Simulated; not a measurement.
# Gaps and forces of liquid ZrO2 at 3073 K (114 atoms) up the ladder of functionals

Wanted: a ladder of functionals for liquid ZrO2 at 3073 K (114 atoms) at one geometry.

Calculated with an electronic-structure code; Kohn-Sham DFT, PBE, PAW (set soft_2), plane waves.

Measured values to set the calculation against. High-energy synchrotron X-ray diffraction on an aerodynamically levitated, laser-heated ZrO2 drop at 2,600-2,800 °C gave the total correlation function T(r) (“Atomic and electronic structures of an extremely fragile liquid”, 2014, PMC4284809): nearest Zr–O distance 2.1 Å at 3073 K.

### Step 1. The structure

The cell holds 114 atoms: 76 O and 38 Zr. Its edges and angles: a = 11.827 Å, b = 11.827 Å, c = 11.827 Å, α = 90.0°, β = 90.0°, γ = 90.0°. 114 atoms (76 O, 38 Zr) placed at random at 4.46 g/cm³, melted at 4500 K for 20 ps at fixed volume with the Morse and Coulomb pair potential with partial charges (Pedone, Malavasi, Menziani, Cormack and Segre, J. Phys. Chem. B 110, 11780 (2006)). Snapshot at the end of a hold of 20 ps at 3073 K and zero pressure.

Limits known from the start: The network of bonds at the start is that of the classical potential that made the cell, and needn't be the one that DFT or experiment would give. Sampling is at Γ alone, for a cell whose shortest periodic width is 12 Å.

### Step 2. Plane-wave single point

This run is the reference for what follows, at a cutoff of 420 eV.

File input.yaml:

```yaml
crystal:
  lattice:
    - [11.82667, 0.0, 0.0]
    - [0.0, 11.82667, 0.0]
    - [0.0, 0.0, 11.82667]
  atoms:
    - { symbol: O, position: [0.65669, 0.71732, 0.31749] }
    - { symbol: O, position: [0.59834, 0.91215, 0.86089] }
    - { symbol: O, position: [0.15424, 0.29118, 0.00966] }
    - { symbol: O, position: [0.34399, 0.56905, 0.07427] }
    - { symbol: O, position: [0.20679, 0.19438, 0.61165] }
    - { symbol: O, position: [0.51607, 0.72699, 0.12406] }
    - { symbol: O, position: [0.72546, 0.31376, 0.85559] }
    - { symbol: O, position: [0.84815, 0.78864, 0.38826] }
    - { symbol: O, position: [0.98525, 0.72237, 0.97838] }
    - { symbol: O, position: [0.77752, 0.51637, 0.58369] }
    - { symbol: O, position: [0.57323, 0.58517, 0.74157] }
    - { symbol: O, position: [0.40218, 0.05889, 0.95573] }
    - { symbol: O, position: [0.63198, 0.08068, 0.01516] }
    - { symbol: O, position: [0.95525, 0.06929, 0.22906] }
    - { symbol: O, position: [0.06429, 0.02432, 0.67324] }
    - { symbol: O, position: [0.63432, 0.92379, 0.21548] }
    - { symbol: O, position: [0.72482, 0.78741, 0.0735] }
    - { symbol: O, position: [0.62054, 0.75571, 0.58615] }
    - { symbol: O, position: [0.4103, 0.29882, 0.05586] }
    - { symbol: O, position: [0.33047, 0.62603, 0.73635] }
    - { symbol: O, position: [0.06654, 0.39847, 0.63803] }
    - { symbol: O, position: [0.48056, 0.85101, 0.69825] }
    - { symbol: O, position: [0.50208, 0.94874, 0.38151] }
    - { symbol: O, position: [0.14209, 0.52996, 0.41576] }
    - { symbol: O, position: [0.97058, 0.27761, 0.21076] }
    - { symbol: O, position: [0.29276, 0.27399, 0.39517] }
    - { symbol: O, position: [0.17281, 0.11906, 0.19319] }
    - { symbol: O, position: [0.14128, 0.05121, 0.97248] }
    - { symbol: O, position: [0.06508, 0.22086, 0.79462] }
    - { symbol: O, position: [0.09536, 0.08144, 0.42125] }
    - { symbol: O, position: [0.55956, 0.43733, 0.22788] }
    - { symbol: O, position: [0.34899, 0.14603, 0.77925] }
    - { symbol: O, position: [0.65476, 0.03937, 0.48292] }
    - { symbol: O, position: [0.3235, 0.96337, 0.53633] }
    - { symbol: O, position: [0.58021, 0.70511, 0.91574] }
    - { symbol: O, position: [0.26646, 0.38508, 0.22269] }
    - { symbol: O, position: [0.25614, 0.46619, 0.8893] }
    - { symbol: O, position: [0.97313, 0.88022, 0.16729] }
    - { symbol: O, position: [0.6965, 0.9475, 0.66787] }
    - { symbol: O, position: [0.52261, 0.27445, 0.39742] }
    - { symbol: O, position: [0.95868, 0.45861, 0.35039] }
    - { symbol: O, position: [0.89088, 0.66447, 0.2446] }
    - { symbol: O, position: [0.44808, 0.14339, 0.23009] }
    - { symbol: O, position: [0.52645, 0.52936, 0.49667] }
    - { symbol: O, position: [0.32339, 0.43922, 0.59154] }
    - { symbol: O, position: [0.46467, 0.08978, 0.60099] }
    - { symbol: O, position: [0.89045, 0.29859, 0.69039] }
    - { symbol: O, position: [0.4263, 0.89489, 0.11446] }
    - { symbol: O, position: [0.9652, 0.62476, 0.51465] }
    - { symbol: O, position: [0.85751, 0.77216, 0.64504] }
    - { symbol: O, position: [0.30807, 0.73536, 0.26594] }
    - { symbol: O, position: [0.58588, 0.28088, 0.61332] }
    - { symbol: O, position: [0.32828, 0.71642, 0.91625] }
    - { symbol: O, position: [0.78359, 0.30927, 0.48027] }
    - { symbol: O, position: [0.7382, 0.18354, 0.31558] }
    - { symbol: O, position: [0.76105, 0.53452, 0.04867] }
    - { symbol: O, position: [0.25309, 0.73496, 0.56982] }
    - { symbol: O, position: [0.91331, 0.2736, 0.96746] }
    - { symbol: O, position: [0.42982, 0.3705, 0.7996] }
    - { symbol: O, position: [0.10569, 0.82881, 0.82109] }
    - { symbol: O, position: [0.82673, 0.09799, 0.7704] }
    - { symbol: O, position: [0.90112, 0.88173, 0.85926] }
    - { symbol: O, position: [0.53152, 0.47454, 0.94628] }
    - { symbol: O, position: [0.08258, 0.49361, 0.09839] }
    - { symbol: O, position: [0.75948, 0.6483, 0.78989] }
    - { symbol: O, position: [0.42668, 0.75344, 0.43825] }
    - { symbol: O, position: [0.02105, 0.29717, 0.4511] }
    - { symbol: O, position: [0.87776, 0.07985, 0.56388] }
    - { symbol: O, position: [0.89175, 0.05147, 0.0124] }
    - { symbol: O, position: [0.08643, 0.80742, 0.37196] }
    - { symbol: O, position: [0.8963, 0.52305, 0.88732] }
    - { symbol: O, position: [0.07302, 0.62802, 0.71016] }
    - { symbol: O, position: [0.27041, 0.99984, 0.31906] }
    - { symbol: O, position: [0.30062, 0.93598, 0.80245] }
    - { symbol: O, position: [0.17617, 0.90247, 0.08888] }
    - { symbol: O, position: [0.59078, 0.1331, 0.79623] }
    - { symbol: Zr, position: [0.81506, 0.83635, 0.22569] }
    - { symbol: Zr, position: [0.46549, 0.00178, 0.79981] }
    [... 30 atom lines left out ...]
    - { symbol: Zr, position: [0.64553, 0.77121, 0.75946] }
    - { symbol: Zr, position: [0.01946, 0.17339, 0.07065] }
    - { symbol: Zr, position: [0.30472, 0.04462, 0.10792] }
    - { symbol: Zr, position: [0.78103, 0.1714, 0.93831] }
    - { symbol: Zr, position: [0.26272, 0.10984, 0.46883] }
    - { symbol: Zr, position: [0.12688, 0.37847, 0.33827] }
kpoints:
  mp_grid: { grid: [1, 1, 1] }
hamiltonian:
  xc: pbe
scf:
  occupations: { method: fermi_dirac, width: 0.265 }
output:
  forces: true
  stress: true
  populations: true
  dos:
    method: { smearing: { sigma: 0.08 } }
    de: 0.1
    projected: { site_lists: { O: [O], Zr: [Zr] } }
  eigenvalues: true
  write_density: true
  write_potential: true
  volumetric_format: npy
```

Run with:

```console
> dft run input.yaml --threads 6 --pin off --max-ram 102400MiB --backend cuda --events-out ev --progress --plain --runs-dir out
```

Numbers of over 12 decimals in the logs are rounded to 6 here.

What it wrote:

```text
band count auto-derived: 609 (N_el = 912.0; filled up to band 456; 570 by the electrons, moments and atoms)
Engine: dft, x86_64-unknown-linux-gnu
Pseudopotentials: kind: paw
Pseudopotential: O, paw, valence charge 6, recommended cutoff 420 eV (normal), O.paw
Pseudopotential: Zr, paw, valence charge 12, recommended cutoff 420 eV (normal), Zr.paw
[... 5 lines on functional and potentials left out ...]
device memory: the entry about to start is reckoned to put 5.3 GiB on a device that reports 78.6 GiB free
GPU FFT provider: cuFFT
GPU libraries: cuBLAS 13.8.2, cuFFT 12.4.0, cuSOLVER 12.3.4
Crystal: 114 atoms, lattice volume = 1654.198 Å³
Basis set: ecut = 420 eV, 32423 PW (Γ), exchange–correlation on 160×160×160 points (8 copies of the dense FFT grid, shifted against one another)
Bands: 609, of which v1, the nominal top of the filled ones, is band 456 counted from 1 (455 counted from 0)
Symmetry: 1 space group operations
Space group: P1 (ITA 1), of the structure as read, at distance tolerance 1.2e-4 Å
k-points: 1
[... 5 lines on functional and potentials left out ...]
Initial density: superposition of atomic densities (neutral atoms: chi_scale 0, normalization atom), corrected by the library's trained network
Initial wavefunctions: pseudopotential atomic-orbital guess
GPU buffer pool allocated for 512000 grid points (all kernels)
GPU transforms: local potential and band sums: pruned to the plane-wave sphere, on 80×80×80
Functional: x = pbe(κ = 0.804, μ = 0.219515), c = pbe(β = 0.066725)
SCF iter   1: F=—  HF=-202252.267236 eV  |F-HF|=—  |Δ(HF+E_count)|=         —  Δρ=4.97e-3  dr2=4.45e-1  ethr=1.77e-3  ⟨swp⟩=5.0  Hψ=2171  notcnv=0
preconditioner: auto → LDOS  [insulator: Δε(μ)=1.602 eV  Ē_g=10.461 eV  σ=0.265 eV  W_gap=0.90  n_scr=436 (ndim 8)  ℏωp=22.5 eV  f_vac=0.092  D(μ)=2.84/eV (n_scr^D=6)  ε∞_Penn≈5.6  β→1.0]
SCF iter   2: F=—  HF=-202252.608824 eV  |F-HF|=—  |Δ(HF+E_count)|=   3.42e-1  Δρ=8.75e-3  dr2=1.97e0  ethr=4.88e-5  ⟨swp⟩=2.0  Hψ=1166  notcnv=0
SCF iter   3: F=—  HF=-202252.285928 eV  |F-HF|=—  |Δ(HF+E_count)|=   3.23e-1  Δρ=3.88e-3  dr2=2.87e-1  ethr=4.88e-5  ⟨swp⟩=2.0  Hψ=964  notcnv=0
SCF iter   4: F=—  HF=-202252.232273 eV  |F-HF|=—  |Δ(HF+E_count)|=   5.37e-2  Δρ=9.11e-4  dr2=1.92e-2  ethr=3.14e-5  ⟨swp⟩=2.0  Hψ=932  notcnv=0
SCF iter   5: F=—  HF=-202252.230860 eV  |F-HF|=—  |Δ(HF+E_count)|=   1.41e-3  Δρ=3.30e-4  dr2=2.31e-3  ethr=2.11e-6  ⟨swp⟩=2.0  Hψ=908  notcnv=0
SCF iter   6: F=—  HF=-202252.228701 eV  |F-HF|=—  |Δ(HF+E_count)|=   2.16e-3  Δρ=9.28e-5  dr2=1.19e-4  ethr=2.53e-7  ⟨swp⟩=2.0  Hψ=873  notcnv=0
SCF iter   7: F=—  HF=-202252.230041 eV  |F-HF|=—  |Δ(HF+E_count)|=   1.34e-3  Δρ=5.02e-5  dr2=3.61e-5  ethr=1.30e-8  ⟨swp⟩=2.0  Hψ=920  notcnv=0
SCF iter   8: F=—  HF=-202252.229867 eV  |F-HF|=—  |Δ(HF+E_count)|=   1.74e-4  Δρ=1.78e-5  dr2=3.57e-6  ethr=3.96e-9  ⟨swp⟩=2.0  Hψ=1054  notcnv=0
SCF iter   9: F=—  HF=-202252.229870 eV  |F-HF|=—  |Δ(HF+E_count)|=   3.11e-6  Δρ=8.07e-6  dr2=7.94e-7  ethr=3.91e-10  ⟨swp⟩=2.0  Hψ=1068  notcnv=0
SCF iter  10: F=—  HF=-202252.229871 eV  |F-HF|=—  |Δ(HF+E_count)|=   5.92e-7  Δρ=3.65e-6  dr2=1.56e-7  ethr=8.70e-11  ⟨swp⟩=2.0  Hψ=1069  notcnv=0
SCF iter  11: F=-202252.229871 eV  HF=-202252.229871 eV  |F-HF|=2.60e-8  |Δ(HF+E_count)|=   8.82e-8  Δρ=1.72e-6  dr2=2.69e-8  ethr=1.10e-11  ⟨swp⟩=12.0  Hψ=4754  notcnv=0
SCF 1 converged in 11 iterations: F = -202252.229871 eV  dr2 = 2.69e-8
  greatest PAW one-centre occupation: 0.995 electrons in one spin orbital (limit 2), on the Zr atom at site 105 (counted from 0), in its partial waves of l = 0
SCF converged after 11 iterations
Free energy (F): -202252.229871 eV
Harris-Foulkes:  -202252.229871 eV  (|F-HF|=2.60e-8)
Internal energy: -202251.196553 eV  (E = F + TS)
E sigma→0 (E₀):  -202251.713212 eV
Entropy (-TS):   -1.033317 eV (-9.064 meV/atom)
Fermi energy:    9.251004 eV
--- Per-component energies (eV) ---
  E_band       = -6171.174808
  E_kinetic    = 25828.646317
  E_local      = -64974.790391  (includes V_loc(G=0)·N_el)
  E_nonlocal   = 6535.520592
  E_hartree    = 23258.342071
  E_xc         = -11750.674381
  E_vxc        = -14404.241375  (∫ρ·V_xc dr)
  E_paw        = -124193.588128  (= ΣΔE_a)
  E_vpaw       = -5673.178314  (= ΣTr[D̂ρ^β])
  E_aug_tail   = 0.185241  (compensation charges beyond the density's cutoff)
  E_ewald      = -56954.837873
  E_smearing   = -1.033317  (= −TS)
  E_closure    = -0.000000  (closes the sum)
  Σ components = -202252.229871   (vs F -202252.229871, Δ=0.00e0)
--- Forces (eV/Å), atoms counted from 1 ---
  atom   1  O     -1.32379481     0.37385606     0.55813672
  atom   2  O      0.04298927    -0.26048849     1.07482551
  atom   3  O     -1.87106479    -1.20572883     0.59483505
  atom   4  O      1.93746444     0.84073498     0.26140915
  atom   5  O      1.73290518    -0.02977013     0.09743504
  atom   6  O     -0.34985215    -0.85650113     0.65077289
  atom   7  O     -1.38525249     1.46723615     0.32767541
  atom   8  O      0.06760582     0.43762517     2.17757783
  atom   9  O     -0.68448201    -1.63957135     0.56373648
  atom  10  O      0.04361687     0.55424009    -1.91360627
  atom  11  O     -2.05744990    -0.97230821    -0.74864439
  atom  12  O      0.79108296     0.25410013     0.96937389
  atom  13  O      1.76983559     1.10426029    -0.23118979
  atom  14  O     -1.23229180     1.53762777     1.51516879
[...]
atom 113  Zr     0.37233930    -1.18693139    -2.70116875
  atom 114  Zr     1.68070859    -0.36173101    -2.46720256
  max |Σ_I F_I| component: 9.94e-5 eV/Å
--- Stress (GPa, compression-positive) ---
      -11.030442      -0.983823       0.632978
       -0.983823     -10.316037       1.124695
        0.632978       1.124695      -7.115422
  P = ⅓ Tr σ = -9.4873 GPa (-94.873 kbar)
--- Band table (eV) ---
  k-point 0: bands = ["-41.4875", "-41.3698", "-41.3582", "-41.3179", [... 593 levels ...], "13.9904", "14.0372", "14.0664", "14.1102", "14.1307", "14.1831", "14.2353", "14.2620", "14.2888", "14.2910", "14.3232", "14.3357"]
--- Löwdin populations: 114 sites ---
  site symbol       q [e]
     0      O      6.7632
     1      O      6.6010
     2      O      6.7059
[...]
113     Zr     10.4637
  spilling = 0.004690 (of n_electrons = 912.000000)
```

Wall time 4.1 s (1 × NVIDIA H100 80GB HBM3 with 6 threads of AMD EPYC 7R13 (Zen 3), shared host); peak memory 1.2 GiB; 6.5 s of CPU time.

That memory is the host's; the program planned up to 5.3 GiB on the GPU.

The run gave:

| Quantity | Value |
| --- | --- |
| free energy | -202252.2299 eV |
| free energy per atom | -1774.1424 eV/atom |
| SCF cycles | 11 |
| pressure | -9.487 GPa |
| r.m.s. force component | 1.394 eV/Å |
| longest force | 6.385 eV/Å |
| Fermi energy | 9.251 eV |
| gap (highest filled to lowest empty level) | 1.699 eV |
| levels partly filled by over 2 per cent | 5 |
| spilling of the projection | 0.00469 |

The r.m.s. force component of 1.4 eV/Å and the pressure of -9.5 GPa set the scale for the differences below.

[end of part 1 of 3]

[Logs are printed without paths, hosts, clocks, repeated set-up lines and the standing remarks that a program may print on its own settings, such as how far it seeks lower states.]

[Hosts, paths, dates, database ids (printed as entryN), source tags and the programs' standing remarks are cut or masked in the printed files.]
